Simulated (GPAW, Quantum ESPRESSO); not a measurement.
# SrCoO3 (Pm-3m): the O K absorption edge, part 4 of 4

Aim: the O K edge of SrCoO3 (Pm-3m) by two routes, a Lanczos recursion (XSpectra) and a sum over empty bands (GPAW), to see which features are robust.

Quantum ESPRESSO 7.5 and GPAW 26.7.0; core-hole supercells, plane-wave PAW LDA.

So far. Step 10 (Ground state of the crystal (GPAW)): The mesh shows no gap, so the system is treated as a metal and the core electron is put at the Fermi level (neutral cell). Step 11 (Spectrum without a core hole, O atom 3 (GPAW)): Main maxima below 24 eV (height): 0.3 eV (2.52), 1.7 eV (1.34), 8.9 eV (1.54), 15.2 eV (1.90) and 22.6 eV (0.82). 

## (13) Spectrum with XCH, O atom 3 (GPAW)

Level of this step: X-ray absorption from dipole matrix elements to empty bands, plane-wave PAW LDA (GPAW).

The holes are 5.4 Å apart. The excited electron is kept in the cell, where it fills the lowest empty states and screens the hole. After the field has converged, empty bands are computed with the density fixed and the dipole matrix elements are summed.

xas.py reads:

```python
import numpy as np
from ase import Atoms
from ase.parallel import parprint, paropen
from gpaw import GPAW, PW, FermiDirac, Mixer, MixerDif, setup_paths
from gpaw.test import gen
setup_paths.insert(0, '.')
gen('O', name='fch1s', xcname='LDA', corehole=(1, 0, 1), write_xml=True)
from gpaw.mpi import world
world.barrier()

atoms = Atoms('Sr2Co2O6',
    cell=[[3.8289, 0, 3.8289],
     [0, 3.8289, 3.8289],
     [0, -3.8289, 3.8289]],
    scaled_positions=[[0, 0, 0],
     [0, 0.5, 0.5],
     [0.5, 0.25, 0.75],
     [0.5, 0.75, 0.25],
     [0.5, 0, 0],
     [0.5, 0.5, 0.5],
     [0, 0.5, 0],
     [0, 0, 0.5],
     [0.5, 0, 0.5],
     [0.5, 0.5, 0]],
    magmoms=[0.0, 0.0, 3.0, 3.0, 0.0, 0.0, 0.0, 0.0, 0.0, 0.0],
    pbc=True)
atoms.calc = calc = GPAW(legacy_gpaw=True, mode=PW(500), xc='LDA', setups={4: 'fch1s'},
    kpts={'size': (5, 5, 5), 'gamma': True}, occupations=FermiDirac(0.1),
    charge=-1, mixer=MixerDif(0.05, 8, 50), maxiter=150,
    convergence={'density': 0.0001}, txt='scf.txt')
energy = atoms.get_potential_energy() + calc.get_reference_energy()
ef = calc.get_fermi_level()
out = dict(energy=energy, fermi=ef, forces=atoms.get_forces().tolist(), magmoms=atoms.get_magnetic_moments().tolist())
parprint(f'all-electron energy {energy:.4f} eV, Fermi level {ef:.4f} eV')
ev = np.array([[calc.get_eigenvalues(k, s) for k in range(len(calc.get_ibz_k_points()))] for s in range(calc.get_number_of_spins())])
out['homo'], out['lumo'], out['counts'] = ev[ev < ef].max(), ev[ev > ef].min(), sorted(set((ev < ef).sum((0, 2)).tolist()))
out['filled'] = (ev[:, 0] < ef).sum(1).tolist()

from ase.units import Ha
from gpaw.xas import dipole_matrix_elements
nb = int(calc.get_number_of_electrons() / 2) + 80
top, nb = nb, nb + 8 + nb // 12
nscf = calc.fixed_density(kpts={'size': (6, 6, 6), 'gamma': True}, nbands=nb,
    convergence={'bands': top, 'eigenstates': 1e-5}, maxiter=60, txt='nscf.txt')
cell = atoms.cell.array
ops = [cell.T @ U.T @ np.linalg.inv(cell.T) for U in nscf.wfs.kd.symmetry.op_scc]
E = np.arange(-6, 34, 0.1)
fwhm = np.interp(E, [4, 25], [0.9, 3.5])
Y, X, zero, highest = 0, 0, 1e9, 1e9
for spin in range(nscf.get_number_of_spins()):
    wfs = nscf.wfs
    A = dipole_matrix_elements(wfs.setups[4])
    eps = np.zeros((wfs.kd.nibzkpts, nb))
    d = np.zeros((3, A.shape[1], wfs.kd.nibzkpts, nb), complex)
    for kpt in wfs.kpt_u:
        if kpt.s == spin and 4 in kpt.P_ani:
            eps[kpt.k] = kpt.eps_n * Ha
            d[:, :, kpt.k] = (kpt.weight * wfs.nspins / 2) ** 0.5 * np.inner(A, kpt.P_ani[4])
    world.sum(eps)
    world.sum(d)
    T = np.einsum('amkn,bmkn->abkn', d, d.conj()).real
    T = sum(np.einsum('ai,ijkn,bj->abkn', R, T, R) for R in ops) / len(ops)
    empty = eps > ef
    zero, highest = min(zero, eps[empty].min()), min(highest, eps[:, top - 1].min())
    lines = [(eps, T, empty)] if spin == 0 else lines + [(eps, T, empty)]
for eps, T, empty in lines:
    f = np.einsum('aakn->akn', T).reshape(3, -1)
    x = eps.ravel() - zero
    w = np.interp(x, E, fwhm) / 2.35482
    g = np.exp(-0.5 * ((E[:, None] - x) / w) ** 2) / (w * (2 * np.pi) ** 0.5)
    Y = Y + (f * empty.ravel()) @ g.T
    X = X + (f * ~empty.ravel()) @ g.T
out.update(E=E.round(2).tolist(), xas=Y.tolist(), xes=X.tolist(), zero=zero, valid=highest - zero, nk=len(eps), nb=nb)
for i in range(0, len(E), 10):
    parprint(f'{E[i]:7.2f}', *(f'{v:10.3e}' for v in Y[:, i]))
import json
with paropen('out.json', 'w') as f:
    json.dump(out, f)
```

Command:

```bash
$ OMP_NUM_THREADS=1 mpirun -n 4 gpaw python xas.py
```

Numbers of over 12 decimals in the logs are rounded to 6 here.

The program printed:

```text
Input parameters:
  charge: -1
  convergence: {density: 0.0001}
  kpts: {gamma: True,
         size: (5, 5, 5)}
  maxiter: 150
  mixer: {backend: pulay,
          beta: 0.05,
          method: difference,
          nmaxold: 8,
          weight: 50}
  mode: {ecut: 500.0,
         name: pw}
  occupations: {fixmagmom: False,
                name: fermi-dirac,
                width: 0.1}
  setups: {4: fch1s}

Initialize ...

[... PAW data sets ...]

Reference energy: -260086.785220  # eV

Spin-polarized calculation.
Initial magnetic moment: 6.000000

[... convergence settings ...]
Symmetries present (total): 8
  [... symmetry matrices ...]

125 k-points: 5 x 5 x 5 Monkhorst-Pack grid
27 k-points in the irreducible part of the Brillouin zone
       k-points in crystal coordinates                weights
   0:     0.00000000    0.00000000    0.00000000          1/125
   1:     0.00000000    0.20000000   -0.20000000          2/125
   2:     0.00000000    0.20000000    0.00000000          4/125
   3:     0.00000000    0.20000000    0.20000000          2/125
   4:     0.00000000    0.40000000   -0.40000000          2/125
   5:     0.00000000    0.40000000   -0.20000000          4/125
   6:     0.00000000    0.40000000    0.00000000          4/125
   7:     0.00000000    0.40000000    0.20000000          4/125
   8:     0.00000000    0.40000000    0.40000000          2/125
   9:     0.20000000   -0.40000000   -0.40000000          2/125
          ...
  26:     0.40000000    0.40000000    0.40000000          4/125

Wave functions: Plane wave expansion
  Cutoff energy: 500.000 eV
  Number of coefficients (min, max): 2741, 2869
  Pulay-stress correction: 0.000000 eV/Ang^3 (de/decut=0.000000)
  Using FFTW library
  Wavefunction extrapolation:
    Improved wavefunction reuse through dual PAW basis

Occupation numbers: Fermi-Dirac:
  width: 0.1000  # eV

Eigensolver
   Davidson(niter=2)

Densities:
  Coarse grid: 28*28*28 grid
  Fine grid: 56*56*56 grid
  Total Charge: 0.000000

Density mixing:
  Method: difference
  Backend: pulay
  Linear mixing parameter: 0.05
  old densities: 8
  Width of damping distribution: 1.1
  Damping of long wavelength oscillations: 50

[... Hamiltonian set-up ...]
Number of atoms: 10
Number of atomic orbitals: 52
Number of bands in calculation: 52
Number of valence electrons: 75
Bands to converge: occupied

... initialized

Initializing position-dependent things.

Density initialized from atomic densities
Creating initial wave functions:
  52 bands from LCAO basis set

               Co
             O
            Co O
         Sr
          O
            O
             O
       O
         Sr

Atomic positions and initial magnetic moments

Positions:
   0 Sr     0.000000    0.000000    0.000000    ( 0.0000,  0.0000,  0.0000)
   1 Sr     0.000000    0.000000    3.828900    ( 0.0000,  0.0000,  0.0000)
   2 Co     1.914450   -1.914450    5.743350    ( 0.0000,  0.0000,  3.0000)
   3 Co     1.914450    1.914450    5.743350    ( 0.0000,  0.0000,  3.0000)
   4 O      1.914450    0.000000    1.914450    ( 0.0000,  0.0000,  0.0000)
   5 O      1.914450    0.000000    5.743350    ( 0.0000,  0.0000,  0.0000)
   6 O      0.000000    1.914450    1.914450    ( 0.0000,  0.0000,  0.0000)
   7 O      0.000000   -1.914450    1.914450    ( 0.0000,  0.0000,  0.0000)
   8 O      1.914450   -1.914450    3.828900    ( 0.0000,  0.0000,  0.0000)
   9 O      1.914450    1.914450    3.828900    ( 0.0000,  0.0000,  0.0000)

Unit cell:
           periodic     x           y           z      points  spacing
  1. axis:    yes    3.828900    0.000000    3.828900    28     0.1367
  2. axis:    yes    0.000000    3.828900    3.828900    28     0.1579
  3. axis:    yes    0.000000   -3.828900    3.828900    28     0.1579

  Lengths:   5.414882   5.414882   5.414882
  Angles:   90.000000  60.000000  60.000000

[...]
iter:  14  -101.144433c  -3.17  -2.67    +4.2457
iter:  15  -101.151543c  -4.27  -2.88    +4.3791
iter:  16  -101.151326c  -4.14  -3.01    +4.4293
iter:  17  -101.151890c  -4.37  -3.24    +4.4159
iter:  18  -101.152771c  -4.54  -3.08    +4.3830
[...]
iter:  26  -101.150325c  -6.13  -3.87    +4.4204
iter:  27  -101.150360c  -6.21  -3.87    +4.4194
iter:  28  -101.150335c  -6.33  -3.90    +4.4190
iter:  29  -101.150346c  -6.67  -4.19c   +4.4189
iter:  30  -101.150359c  -6.90  -4.41c   +4.4186
iter:  31  -101.150374c  -7.54c -4.62c   +4.4194

Converged after 31 iterations.

Dipole moment: (-0.000000, -0.000000, -0.000000) |e|*Ang

Total magnetic moment: (0.000000, 0.000000, 4.419363)
Local magnetic moments:
   0 Sr ( 0.000000,  0.000000,  0.009404)
   1 Sr ( 0.000000,  0.000000,  0.009404)
   2 Co ( 0.000000,  0.000000,  1.736275)
   3 Co ( 0.000000,  0.000000,  1.736275)
   4 O  ( 0.000000,  0.000000, -0.122881)
   5 O  ( 0.000000,  0.000000,  0.054195)
   6 O  ( 0.000000,  0.000000,  0.119311)
   7 O  ( 0.000000,  0.000000,  0.119311)
   8 O  ( 0.000000,  0.000000,  0.119311)
   9 O  ( 0.000000,  0.000000,  0.119311)

Energy contributions relative to reference atoms: (reference = -260086.785220)

Kinetic:        +57.246096
Potential:      -56.823266
External:        +0.000000
XC:            -101.264379
Entropy (-ST):   -0.234622
Local:           -0.191514
SIC:             +0.000000
--------------------------
Free energy:   -101.267685
Extrapolated:  -101.150374

Spin contamination: 1.552269 electrons
Showing only first 2 kpts
                      Up                     Down
 Kpt  Band  Eigenvalues  Occupancy  Eigenvalues  Occupancy
  0    35      6.07118    0.99971      6.56861    0.95934
  0    36      6.07123    0.99971      6.65671    0.90720
  0    37      6.11565    0.99954      7.37380    0.00746
  0    38      6.11566    0.99954      7.37381    0.00746

  1    35      5.89670    0.99995      6.57188    0.95804
  1    36      5.89674    0.99995      7.28822    0.01738
  1    37      6.04400    0.99978      7.28822    0.01737
  1    38      6.04401    0.99978      7.33656    0.01079

Fermi level: 6.88470

No gap
No difference between direct/indirect transitions

Forces in eV/Ang:
  0 Sr   -0.00000    0.00000   -0.00000
  1 Sr   -0.00000    0.00000    0.00000
  2 Co    0.00000    2.75539    0.00000
  3 Co    0.00000   -2.75539    0.00000
  4 O     0.00000    0.00000   -0.00000
  5 O     0.00000    0.00000    0.00000
  6 O     0.00000    0.00000   -0.00000
  7 O     0.00000   -0.00000    0.00000
  8 O    -0.00000    0.00000   -0.00000
  9 O    -0.00000    0.00000   -0.00000
Scalar-relativistic atomic LDA calculation for O (Oxygen, Z=8)
Core hole in 1s state (1s occupation: 1.0)
300 radial gridpoints.
|------------------------------------------------|
|------------------------------------------------|
[... the atom generator's iteration count ...]

Energy contributions:
-------------------------
Kinetic:      +54.046737
XC:            -5.876031
Potential:   -102.458324
-------------------------
Total:        -54.287618

state      eigenvalue         ekin         rmax
-----------------------------------------------
1s^1.0 :   -21.731873    30.611423        0.127
2s^2.0 :    -1.594915     4.066245        0.801
2p^4.0 :    -1.067100     3.825706        0.682
-----------------------------------------------
(units: Bohr and Hartree)

Generating PAW setup
Kinetic energy of the core from tauc = 30.636371
Cutoffs:
rc(s)=1.300
rc(p)=1.130
rc(d)=1.170
rc(vbar)=1.300
rc(comp)=1.260
rc(nct)=1.300

Kinetic energy of the core states: 30.611423
Charge: 1.0
Core electrons: 1.0
Valence electrons: 6.0
Pseudo-core charge: 0.000198
Shape function alpha=6.299
Pseudo-electron charge 5.280306
state    eigenvalue         norm
--------------------------------
2s(2) :    -1.594915     1.065643
*s    :    -0.594915
2p(4) :    -1.067100     0.787205
*p    :    -0.067100
*d    :     0.000000
--------------------------------

Diagonalizing with gridspacing h=0.050

state   all-electron     PAW
-------------------------------
2s:      -1.594915    -1.596334
2p:      -1.067100    -1.073375
*d:                   -0.060686
*f:                   -0.013559
-------------------------------
all-electron energy -260187.9356 eV, Fermi level 6.8847 eV
  -6.00  8.819e-60  1.321e-59  8.819e-60
  -5.00  2.225e-43  4.378e-43  2.225e-43
  -4.00  6.206e-30  1.601e-29  6.206e-30
  -3.00  1.939e-19  6.461e-19  1.939e-19
  -2.00  6.935e-12  2.893e-11  6.935e-12
  -1.00  2.965e-07  1.494e-06  2.965e-07
  -0.00  1.740e-05  1.332e-04  1.740e-05
[...]
31.00  8.390e-05  7.012e-05  8.390e-05
  32.00  9.288e-05  7.080e-05  9.288e-05
  33.00  1.095e-04  7.668e-05  1.095e-04
```

The O K spectrum, O atom 3, excited-electron core hole (neutral cell) (energy from the lowest empty level; intensity scaled to a mean of 1 over the first 20 eV):

```csv
E (eV),intensity
-2.0,0.00
-1.5,0.00
-1.0,0.01
-0.5,0.11
0.0,0.47
0.5,0.79
1.0,0.91
1.5,0.83
2.0,0.74
2.5,0.56
3.0,0.40
3.5,0.14
4.0,0.02
4.5,0.02
5.0,0.10
5.5,0.33
6.0,0.76
6.5,1.26
7.0,1.70
7.5,1.95
8.0,1.79
8.5,1.28
9.0,0.81
9.5,0.62
10.0,0.71
10.5,0.98
11.0,1.26
11.5,1.43
12.0,1.54
12.5,1.72
13.0,2.01
13.5,2.24
14.0,2.24
14.5,1.99
15.0,1.65
15.5,1.34
16.0,1.07
16.5,0.82
17.0,0.63
17.5,0.52
18.0,0.49
18.5,0.51
19.0,0.56
19.5,0.62
20.0,0.69
20.5,0.77
21.0,0.85
21.5,0.90
22.0,0.91
22.5,0.87
23.0,0.79
23.5,0.70
24.0,0.61
24.5,0.55
25.0,0.50
25.5,0.47
26.0,0.45
26.5,0.45
27.0,0.45
27.5,0.47
28.0,0.50
28.5,0.54
29.0,0.58
29.5,0.61
30.0,0.63
30.5,0.65
31.0,0.66
31.5,0.68
32.0,0.72
```

Main maxima below 24 eV (height): 1.0 eV (0.91), 7.6 eV (1.96), 13.7 eV (2.28) and 21.8 eV (0.91). 

The total-energy difference is 523.26 eV.

## (14) The two programs side by side

The line shapes differ (Lorentzian half width 0.4 eV up to 4 eV, rising linearly to 1.75 eV at 25 eV (not a setting of the program: the run's 0.4 eV curve was folded afterwards with a further Lorentzian above 4 eV), against Gaussian full width 0.9 eV up to 4 eV, rising linearly to 3.5 eV at 25 eV), so both get a further Gaussian of 1.5 eV full width before they are compared; the Lorentzian tails remain.

```csv
E (eV),XSpectra,GPAW
-2.00,0.08,0.00
-1.25,0.13,0.05
-0.50,0.28,0.24
0.25,0.54,0.57
1.00,0.72,0.78
1.75,0.73,0.74
2.50,0.61,0.55
3.25,0.44,0.29
4.00,0.33,0.11
4.75,0.39,0.15
5.50,0.65,0.46
6.25,1.05,1.01
7.00,1.41,1.54
7.75,1.50,1.65
8.50,1.28,1.29
9.25,1.04,0.88
10.00,1.03,0.84
10.75,1.19,1.10
11.50,1.37,1.40
12.25,1.52,1.67
13.00,1.68,1.96
13.75,1.74,2.10
14.50,1.58,1.91
15.25,1.33,1.51
16.00,1.08,1.09
16.75,0.86,0.77
17.50,0.72,0.58
18.25,0.66,0.53
19.00,0.66,0.57
19.75,0.68,0.66
20.50,0.72,0.77
21.25,0.76,0.85
22.00,0.76,0.88
22.75,0.71,0.82
23.50,0.64,0.70
24.25,0.58,0.59
25.00,0.53,0.51
25.75,0.51,0.47
26.50,0.49,0.46
27.25,0.50,0.47
28.00,0.52,0.51
28.75,0.54,0.56
29.50,0.57,0.60
30.25,0.58,0.64
31.00,0.59,0.67
31.75,0.61,0.71
```

```csv
,XSpectra,GPAW
k mesh of the spectrum,8×8×8,6×6×6
cutoff (eV),680,500
"highest intensity below 16 eV after the common broadening, eV (height)",13.6 (1.74),13.7 (2.10)
"zero, corrected photon energy (eV)",523.1,523.3
"core time, hole field and spectrum",68 min,-
```

## (15) With and without the hole

XSpectra's curves. Both curves are counted from their own zero, so only the shift of weight within the empty states shows.

```csv
E (eV),no hole,XCH
-2.0,0.09,0.05
-1.0,0.22,0.10
0.0,1.30,0.42
1.0,1.35,0.80
2.0,1.23,0.69
3.0,0.75,0.48
4.0,0.29,0.18
5.0,0.16,0.26
6.0,0.23,0.79
7.0,0.59,1.52
8.0,1.16,1.77
9.0,1.58,0.85
10.0,0.96,0.76
11.0,0.85,1.35
12.0,1.10,1.44
13.0,0.92,1.82
14.0,1.39,2.50
15.0,2.02,1.42
16.0,1.78,1.25
17.0,1.16,0.54
18.0,0.64,0.51
19.0,0.61,0.60
20.0,0.55,0.60
21.0,0.61,0.80
22.0,0.77,1.31
23.0,1.15,0.67
24.0,0.59,0.53
25.0,0.50,0.57
26.0,0.42,0.40
27.0,0.39,0.39
28.0,0.33,0.50
29.0,0.49,0.60
30.0,0.46,0.62
31.0,0.58,0.61
32.0,0.43,0.50
```

With each curve scaled to its own mean, the area from −2 to 6 eV with the hole is 3.2 against 5.5, and the centre of weight from −1 to 20 eV moves by +0.6 eV (first and strongest maxima below 20 eV: 0.3 eV (1.82), 14.8 eV (2.07) and 16.3 eV (1.97) without the hole, 0.9 eV (0.80), 7.8 eV (1.92), 13.8 eV (2.74) and 15.6 eV (1.53) with it): the near-edge weight falls against the higher-lying part.

## (16) Outcome

```json
{"absorber and edge": "O K, atom 3 of the ground-state input (counted from 1)", "surroundings": "2 Co at 1.91 Å (linear, site symmetry 4/mmm)", "highest intensity below 16 eV (XSpectra, narrow line)": "13.8 eV above the zero, height 2.74", "photon energy of the zero, with the added terms": "523.1 eV (raw 531.9 eV; LDA puts this hole about 4 eV below PBE, itself good to a few eV)"}
```

What this shows: The two programs agree on where the features lie, less on their heights: 15 % r.m.s. remains over the first 14 eV after a relative shift of 0.0 eV, and their photon-energy zeros differ by 0.1 eV. What differs may come from the PAW partial waves, meshes, cutoffs and line shapes. In XSpectra the O K edge of atom 3, with 2 Co at 1.91 Å (linear, site symmetry 4/mmm), has its highest intensity of the first 16 eV at 13.8 eV above the zero, near 537 eV in photon energy (LDA puts this hole about 4 eV below PBE, itself good to a few eV), 2.7 times the mean level of the first 20 eV (Lorentzian half width 0.4 eV). In XSpectra: With each curve scaled to its own mean, the area from −2 to 6 eV with the hole is 3.2 against 5.5, and the centre of weight from −1 to 20 eV moves by +0.6 eV (first and strongest maxima below 20 eV: 0.3 eV (1.82), 14.8 eV (2.07) and 16.3 eV (1.97) without the hole, 0.9 eV (0.80), 7.8 eV (1.92), 13.8 eV (2.74) and 15.6 eV (1.53) with it): the near-edge weight falls against the higher-lying part. In GPAW: With each curve scaled to its own mean, the area from −2 to 6 eV with the hole is 2.9 against 5.7, and the centre of weight from −1 to 20 eV moves by +0.9 eV (first and strongest maxima below 20 eV: 0.3 eV (2.52), 8.9 eV (1.54) and 15.2 eV (1.90) without the hole, 1.0 eV (0.91), 7.6 eV (1.96) and 13.7 eV (2.28) with it): the near-edge weight falls against the higher-lying part. 3 further runs of this session are left out of this account as redundant. The unit cell's mesh shows no gap over 0.35 eV. That is right for a metallic compound; for a small-gap or correlated insulator it would be the fault of the functional or of the assumed magnetic order, and the hole would be screened too well. The spins start ferromagnetically in a simple order, which needn't be the measured one; gap and edge can depend on it. The holes are only 5.4 Å apart, so the shape is probably not converged with cell size; no larger cell was run here. Lifetime broadening is put in by hand, and intensities beyond about 20 eV depend on it and on the partial waves; weight that the partial waves miss at high energy is lost. The structure is a published determination, not relaxed.

[Banner, clock and machine lines of the logs are left out without a mark of their own.]

[Logs are printed without paths, hosts, clocks, repeated set-up lines and the standing remarks that a program may print on its own settings, such as how far it seeks lower states.]

[Hosts, paths, dates, database ids (printed as entryN), source tags and the programs' standing remarks are cut or masked in the printed files.]

[Lists of maxima count a maximum above −3 eV only where it reaches 4 % of the highest in the window and stands out from its surroundings by 2 % of it (1.5 % where it reaches 55 %); shoulders and weaker maxima are passed over, and of the rest the first, up to two pre-edge ones and the few strongest are named.]
